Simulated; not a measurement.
## From LDA to G0W0: Ga2Se3 (Imm2)

Wanted: the gap of Ga2Se3 (Imm2) with a many-body correction, and the time that it takes.

Program: an electronic-structure code. Level of theory: LDA, then G0W0 on it, plane waves, PAW. Results are calculated unless marked as measured.

### 1. Set-up

The structure is orthorhombic, space group Imm2 (No. 44). Conventional cell: a = 3.857 Å, b = 11.667 Å, c = 5.623 Å, α = 90.00°, β = 90.00°, γ = 90.00°. Nearest to Ga lie 4 Se at 2.34 to 2.46 Å. Nearest to Se lie 3 Ga at 2.45 to 2.46 Å. Nearest to Se lie 2 Ga at 2.34 Å. Farther neighbours and most contacts between anions are not listed.

The cell and positions are those that the Materials Project relaxed with its own functionals (PBE, PBE+U or r2SCAN), kept fixed.

The logs state that the PAW files were generated under PBE.

### 2. The LDA band structure

Levels along a band path and on the mesh show where this functional puts the band edges.

This step: DFT, LDA, plane waves, PAW; PAW set soft_1.

Input file input.yaml:

```yaml
crystal:
  lattice:
    - [-1.92872822, 5.83371546, 2.81172783]
    - [1.92872822, -5.83371546, 2.81172783]
    - [1.92872822, 5.83371546, -2.81172783]
  atoms:
    - { symbol: Ga, position: [0.66911762, 0.00901808, 0.66009953] }
    - { symbol: Ga, position: [0.34891855, 0.00901808, 0.33990047] }
    - { symbol: Se, position: [0.3976343, 0.23642511, 0.16120919] }
    - { symbol: Se, position: [0.07521592, 0.23642511, 0.83879081] }
    - { symbol: Se, position: [0.7591136, 0.25911361, 0.5] }
kpoints:
  mp_grid: { grid: [8, 8, 8] }
  band_path:
    path:
      - [[0.0, 0.0, 0.0], [0.5, -0.5, 0.5], [0.27732698, -0.27732698, 0.72267302]]
      - [[-0.27732698, 0.27732698, 0.27732698], [0.0, 0.0, 0.0], [0.30807592, 0.30807592, -0.30807592]]
      - [[0.69192408, -0.30807592, 0.30807592], [0.5, -0.5, 0.5]]
      - [[0.0, 0.0, 0.0], [0.0, 0.5, 0.0], [0.25, 0.25, 0.25], [0.5, 0.0, 0.0], [0.0, 0.0, 0.0], [0.0, 0.0, 0.5], [0.25, 0.25, 0.25]]
    npoints: 10
hamiltonian:
  xc: lda
  pseudopotentials: { kind: paw, paw: { folder: soft_1 }, xc_functional: pbe }
scf:
  occupations: { method: fermi_dirac, width: 0.02 }
  n_extra_bands: 5
output:
  eigenvalues: true
  write_density: true
  write_potential: true
  elf: true
  volumetric_format: npy
```

Launch:

```console
$ dft run input.yaml --threads 3 --pin off --max-ram 92160MiB --backend cuda --events-out ev --progress --plain --runs-dir out --devices 1 --max-vram 13GiB
```

Numbers of over 12 decimals in the logs are rounded to 6 here.

Log:

```text
basis.fft_grid_basis auto: the FFT boxes are laid along the combinations [[1, 1, 0], [0, 1, 0], [0, 1, 1]] of the cell's own vectors, 5.623, 6.757 and 3.857 Å long. The dense box has 40×48×27 points. Along the cell's own vectors, as sized, it would have 48×48×48, 2.13 times as many. Of the 4 symmetry operations that the crystal satisfies within crystal.symmetry.tolerance (time reversal apart; of a slab, those that ke [...]
scf.n_extra_bands = 5 over 37 filled bands (N_el = 74.0): the run solves 42 bands
GPUs: using 1 of 1 available (devices: 1).
Engine: dft, x86_64-unknown-linux-gnu
Pseudopotentials: kind: paw
Pseudopotential: Ga, paw, valence charge 13, recommended cutoff 420 eV (normal), soft_1/Ga.paw
Pseudopotential: Se, paw, valence charge 16, recommended cutoff 420 eV (normal), soft_1/Se.paw
Functional definition: SPW92
  exchange = slater_x
  correlation = pw_c
device memory: the entry about to start is reckoned to put 3.1 GiB on a device that reports 49.8 GiB free (of which the cap on the GPU budget leaves the run 13.0 GiB)
GPU FFT provider: cuFFT
GPU libraries: cuBLAS 13.8.2, cuFFT 12.4.0, cuSOLVER 12.3.4
Crystal: 5 atoms, lattice volume = 126.546 Å³
Basis set: ecut = 420 eV, 2513 PW (Γ), FFT grids on a1+a2, a2, a2+a3
Bands: 42, of which v1, the nominal top of the filled ones, is band 37 counted from 1 (36 counted from 0)
Symmetry: 4 space group operations
Space group: Imm2 (ITA 44), of the structure as read, at distance tolerance 5.0e-5 Å
k-points: 95 of 512 (time reversal used)
Non-local potential: Ga, projectors of the file, l = 0: 2, l = 1: 2, l = 2: 3, l = 3: 1
Non-local potential: Se, projectors of the file, l = 0: 2, l = 1: 2, l = 2: 3, l = 3: 1
PAW form: soft (Blöchl's): semilocal exchange-correlation on the pseudo side does not see the compensation charge
PAW frozen core: Ga, regenerated for the run's functional, and the local potential with it (the file was generated under x = pbe(κ = 0.804, μ = 0.219515), c = pbe(β = 0.066725))
PAW frozen core: Se, regenerated for the run's functional, and the local potential with it (the file was generated under x = pbe(κ = 0.804, μ = 0.219515), c = pbe(β = 0.066725))
PAW one-centre angular grid: Ga, 590 points (default); XC on 64 Gauss nodes
PAW one-centre angular grid: Se, 590 points (default); XC on 64 Gauss nodes
Initial density: superposition of atomic densities (chi_scale 0.1, normalization cell, long waves kept (reshape's long-wave potential 0.06 eV rms))
Initial wavefunctions: pseudopotential atomic-orbital guess
GPU buffer pool allocated for 51840 grid points (all kernels)
GPU transforms: local potential and band sums: pruned to the plane-wave sphere, on 40×45×25
Functional: x = slater, c = lda
SCF iter   1: F=—  HF=-23567.548118 eV  |F-HF|=—  |Δ(HF+E_count)|=         —  Δρ=5.27e-2  dr2=3.04e0  ethr=3.10e-3  ⟨swp⟩=6.2  Hψ=14431  notcnv=0
preconditioner: auto → Resta (q_TF=auto, 2.495 Å⁻¹)  ε∞=3.3  [insulator: Δε(μ)=0.556 eV  Ē_g=14.320 eV  σ=0.020 eV  W_gap=1.00  n_scr=38 (ndim 8)  ℏωp=21.9 eV  f_vac=0.029  D(μ)=0.00/eV (n_scr^D=0)  ε∞_Penn≈3.3]
SCF iter   2: F=—  HF=-23566.669645 eV  |F-HF|=—  |Δ(HF+E_count)|=   8.78e-1  Δρ=2.20e-2  dr2=4.71e-1  ethr=3.10e-3  ⟨swp⟩=3.0  Hψ=7414  notcnv=0  defer=94
SCF iter   3: F=—  HF=-23566.439860 eV  |F-HF|=—  |Δ(HF+E_count)|=   2.30e-1  Δρ=9.37e-3  dr2=9.06e-2  ethr=6.36e-4  ⟨swp⟩=2.2  Hψ=6389  notcnv=0  defer=94
SCF iter   4: F=—  HF=-23566.392425 eV  |F-HF|=—  |Δ(HF+E_count)|=   4.74e-2  Δρ=2.09e-3  dr2=6.61e-3  ethr=1.22e-4  ⟨swp⟩=3.0  Hψ=6687  notcnv=0  defer=94
SCF iter   5: F=—  HF=-23566.394400 eV  |F-HF|=—  |Δ(HF+E_count)|=   1.98e-3  Δρ=5.67e-4  dr2=6.85e-4  ethr=8.93e-6  ⟨swp⟩=2.0  Hψ=6367  notcnv=0  defer=94
SCF iter   6: F=—  HF=-23566.394124 eV  |F-HF|=—  |Δ(HF+E_count)|=   2.76e-4  Δρ=1.62e-4  dr2=5.61e-5  ethr=9.26e-7  ⟨swp⟩=2.0  Hψ=7411  notcnv=0  defer=94
SCF iter   7: F=—  HF=-23566.394318 eV  |F-HF|=—  |Δ(HF+E_count)|=   1.93e-4  Δρ=7.50e-5  dr2=6.82e-6  ethr=7.59e-8  ⟨swp⟩=2.0  Hψ=7505  notcnv=0  defer=94
SCF iter   8: F=—  HF=-23566.394326 eV  |F-HF|=—  |Δ(HF+E_count)|=   8.05e-6  Δρ=1.99e-5  dr2=8.86e-7  ethr=9.22e-9  ⟨swp⟩=2.0  Hψ=7411  notcnv=0  defer=94
SCF iter   9: F=—  HF=-23566.394326 eV  |F-HF|=—  |Δ(HF+E_count)|=   2.11e-7  Δρ=6.79e-6  dr2=6.55e-8  ethr=1.35e-10  ⟨swp⟩=8.2  Hψ=15284  notcnv=0
SCF iter  10: F=-23566.394326 eV  HF=-23566.394326 eV  |F-HF|=4.93e-9  |Δ(HF+E_count)|=   1.26e-8  Δρ=2.46e-6  dr2=8.70e-9  ethr=8.85e-11  ⟨swp⟩=3.1  Hψ=11400  notcnv=0
SCF 1 converged in 10 iterations: F = -23566.394326 eV  dr2 = 8.70e-9
  greatest PAW one-centre occupation: 1.000 electrons in one spin orbital (limit 2), on the Se atom at site 4 (counted from 0), in its partial waves of l = 2
device memory: the entry about to start is reckoned to put 2.1 GiB on a device that reports 58.2 GiB free (of which the cap on the GPU budget leaves the run 13.0 GiB)
NSCF: frozen V_eff on 114 k-points
SCF converged after 10 iterations
Free energy (F): -23566.394326 eV
Harris-Foulkes:  -23566.394326 eV  (|F-HF|=4.93e-9)
Internal energy: -23566.394326 eV  (E = F + TS)
E sigma→0 (E₀):  -23566.394326 eV
Entropy (-TS):   -0.000000 eV (-0.000 meV/atom)
Fermi energy:    6.772145 eV
--- Per-component energies (eV) ---
  E_band       = -1401.625526
  E_kinetic    = 556.191647
  E_local      = -11723.456384  (includes V_loc(G=0)·N_el)
  E_nonlocal   = -1232.695819
  E_hartree    = 6393.699240
  E_xc         = -378.873608
  E_vxc        = -382.573517  (∫ρ·V_xc dr)
  E_paw        = -9970.384435  (= ΣΔE_a)
  E_vpaw       = -1406.490530  (= ΣTr[D̂ρ^β])
  E_aug_tail   = -0.001589  (compensation charges beyond the density's cutoff)
  E_ewald      = -7220.982421
  E_core_change = 10.109042  (= ΣΔE_core)
  E_smearing   = -0.000000  (= −TS)
  E_closure    = 0.000000  (closes the sum)
  Σ components = -23566.394326   (vs F -23566.394326, Δ=0.00e0)
--- Band table (eV; the first three rows and the last of 95) ---
  k-point 0: bands = [... 33 lower, 4.4165, 5.5198, 5.5647, 6.4297, 6.9687, 8.5385, 9.9793, 10.9651, ... 1 higher]
  k-point 1: bands = [... 33 lower, 3.8576, 5.3080, 5.3672, 5.8695, 7.8245, 9.3254, 10.3563, 10.6802, ... 1 higher]
  k-point 2: bands = [... 33 lower, 3.4369, 4.6545, 4.8707, 5.3372, 8.5676, 9.6064, 9.9697, 10.1933, ... 1 higher]
  k-point 94: bands = [... 33 lower, 4.2646, 4.3161, 4.7326, 6.5570, 8.0618, 8.1609, 8.1788, 10.7069, ... 1 higher]
```

It took 15 s on 1 × NVIDIA H100 80GB HBM3 (shared by 6 runs) with 3 threads of AMD EPYC 7R13 (Zen 3), shared host; peak memory 1.1 GiB.

Numbers from this step:

```
filled bands         : 37
gap                  : 0.4117 eV
valence top at       : X
conduction bottom at : Γ
least direct gap     : 0.5390 eV
```

Over mesh and path the gap is 0.412 eV, from k = (0.500, -0.500, 0.500) to k = Γ. The least direct gap found is 0.539 eV, at k = Γ.

The electronic bands at the labelled points (eV, zero at the top of the highest nominally filled band):

| point | band 34 | band 35 | band 36 | band 37 | band 38 | band 39 | band 40 | band 41 |
| --- | --- | --- | --- | --- | --- | --- | --- | --- |
| Γ | -2.14 | -1.04 | -0.99 | -0.13 | 0.41 | 1.98 | 3.42 | 4.41 |
| halfway | -2.20 | -1.96 | -1.39 | -0.07 | 1.13 | 1.82 | 2.80 | 4.21 |
| X | -2.29 | -2.24 | -1.82 | 0.00 | 1.50 | 1.60 | 1.62 | 4.15 |
| halfway | -3.03 | -2.29 | -2.09 | -0.95 | 1.75 | 1.77 | 2.86 | 3.30 |
| F0 | -3.03 | -2.61 | -1.99 | -1.83 | 1.52 | 1.94 | 2.22 | 2.55 |
| jump to Σ0 | -3.03 | -2.61 | -1.99 | -1.83 | 1.52 | 1.94 | 2.22 | 2.55 |
| halfway | -3.24 | -2.05 | -1.66 | -1.19 | 1.99 | 3.08 | 3.48 | 3.63 |
| Γ | -2.14 | -1.04 | -0.99 | -0.13 | 0.41 | 1.98 | 3.42 | 4.41 |
| halfway | -2.39 | -2.30 | -1.56 | -0.32 | 1.72 | 1.78 | 3.06 | 4.25 |
| Λ0 | -2.21 | -1.84 | -1.57 | -0.23 | 0.84 | 1.37 | 2.41 | 4.46 |
| jump to G0 | -2.21 | -1.84 | -1.57 | -0.23 | 0.84 | 1.37 | 2.41 | 4.46 |
| halfway | -2.01 | -1.93 | -1.77 | -0.07 | 1.15 | 1.38 | 1.85 | 4.20 |
| X | -2.29 | -2.24 | -1.82 | 0.00 | 1.50 | 1.60 | 1.62 | 4.15 |
| jump to Γ | -2.14 | -1.04 | -0.99 | -0.13 | 0.41 | 1.98 | 3.42 | 4.41 |
| halfway | -3.13 | -2.01 | -1.38 | -0.91 | 1.52 | 2.35 | 3.58 | 4.59 |
| R | -3.42 | -2.12 | -1.63 | -1.26 | 1.21 | 2.47 | 3.87 | 4.42 |
| halfway | -3.25 | -2.16 | -1.81 | -1.28 | 1.46 | 2.42 | 3.93 | 4.30 |
| W | -2.83 | -2.53 | -1.84 | -1.30 | 1.74 | 2.32 | 4.01 | 4.21 |
| halfway | -2.59 | -2.25 | -1.84 | -0.97 | 2.14 | 2.35 | 3.92 | 4.18 |
| S | -2.42 | -2.14 | -1.77 | -0.31 | 0.95 | 1.93 | 3.18 | 4.05 |
| halfway | -2.39 | -2.19 | -1.35 | -0.26 | 1.46 | 1.82 | 3.26 | 4.09 |
| Γ | -2.14 | -1.04 | -0.99 | -0.13 | 0.41 | 1.98 | 3.42 | 4.41 |
| halfway | -3.12 | -1.90 | -1.69 | -1.22 | 2.01 | 3.05 | 3.41 | 3.64 |
| T | -2.77 | -2.67 | -2.19 | -1.99 | 1.55 | 1.77 | 2.57 | 3.41 |
| halfway | -2.87 | -2.58 | -2.01 | -1.69 | 2.02 | 2.02 | 2.68 | 3.54 |
| W | -2.83 | -2.53 | -1.84 | -1.30 | 1.74 | 2.32 | 4.01 | 4.21 |

Valence density in the bc plane of the conventional cell at fractional x = 0.000, with atoms of Ga and Se within 0.2 Å of it. It is the smooth field of the valence electrons, not physical close to the nuclei.

Ten steps, logarithmic in the rise over the least value, from '0' (0 e/Å³) to '9' (44 e/Å³), each cell a mean:
```
000257620000000000000000014773100
000123210000000000000000001221000
000001000000000000000000000000000
000000000000000000000000000000000
000000000000000000000000000000000
000000000000000000000000000000000
000000000000000000000000000000000
000000000000000000000000000000000
210000000111100000001111000000011
531000001133210000012332100000124
962100001378621000014884210000138
952100011389731000025995210001138
422112111246421000013553211221123
111246521122110000001221113663111
001279731011000000000010115995110
```
Columns run along b (11.7 Å), rows up along c (5.6 Å), edges of the conventional cell, whose origin can differ from the input's. Atoms in or near the plane, at fractional coordinates: Ga at (0.16, 0.01), Ga at (0.84, 0.01), Se at (0.66, 0.24), Se at (0.34, 0.24), Se at (0.00, 0.26).

Electrostatic potential energy in the bc plane of the conventional cell at fractional x = 0.000, with atoms of Ga and Se within 0.2 Å of it. With pseudopotentials it is smooth inside the atoms' cores, unlike the true potential.

Ten even steps from '0' (-12 eV) to '9' (25 eV), each cell a mean:
```
553289823555666666666555425995245
554224224556666666666665532332355
655433345566666666666665554334555
665555555566666666666665555555556
666555555556666666666655555555666
666666555555566666666555555566666
666666665555556666665555566666666
555666665555555666655555566666555
124566655432345666554223556665531
202455554100024566530000355555301
930455553047303565510561145554207
720344442059403566511882044444206
001222233013114566530220132222200
233268623310145666652102324884232
543399933444556666665444427997245
```
Columns run along b (11.7 Å; values clipped at the 3rd and 97th percentile), rows up along c (5.6 Å), edges of the conventional cell, whose origin can differ from the input's. Atoms in or near the plane, at fractional coordinates: Ga at (0.16, 0.01), Ga at (0.84, 0.01), Se at (0.66, 0.24), Se at (0.34, 0.24), Se at (0.00, 0.26).

(Part 1 of 3 ends here.)

[Paths, hosts, dates, memory and timing lines, banners, echoed tables and standing remarks are left out of the program output.]

[Logs are printed without paths, hosts, clocks, repeated set-up lines and the standing remarks that a program may print on its own settings, such as how far it seeks lower states.]

[Runs of the session that timed out or met a known fault of the program may be left out.]

[Cells called generated may have been cut or substituted from an entry of the Crystallography Open Database or the Materials Project.]

[Hosts, paths, dates, database ids (printed as entryN), source tags and the programs' standing remarks are cut or masked in the printed files.]

[Where an RPA ε∞ is given, it is that of the G0W0 mesh and is not shown converged in it. Names of k-points follow the symmetry that the program found, which can be lower than the space group named. Band edges on a path are those of the sampled points; other points can move an edge, and change direct to indirect where valleys lie close.]

[Hybrid gaps are those of their k-mesh and are not shown converged in it.]
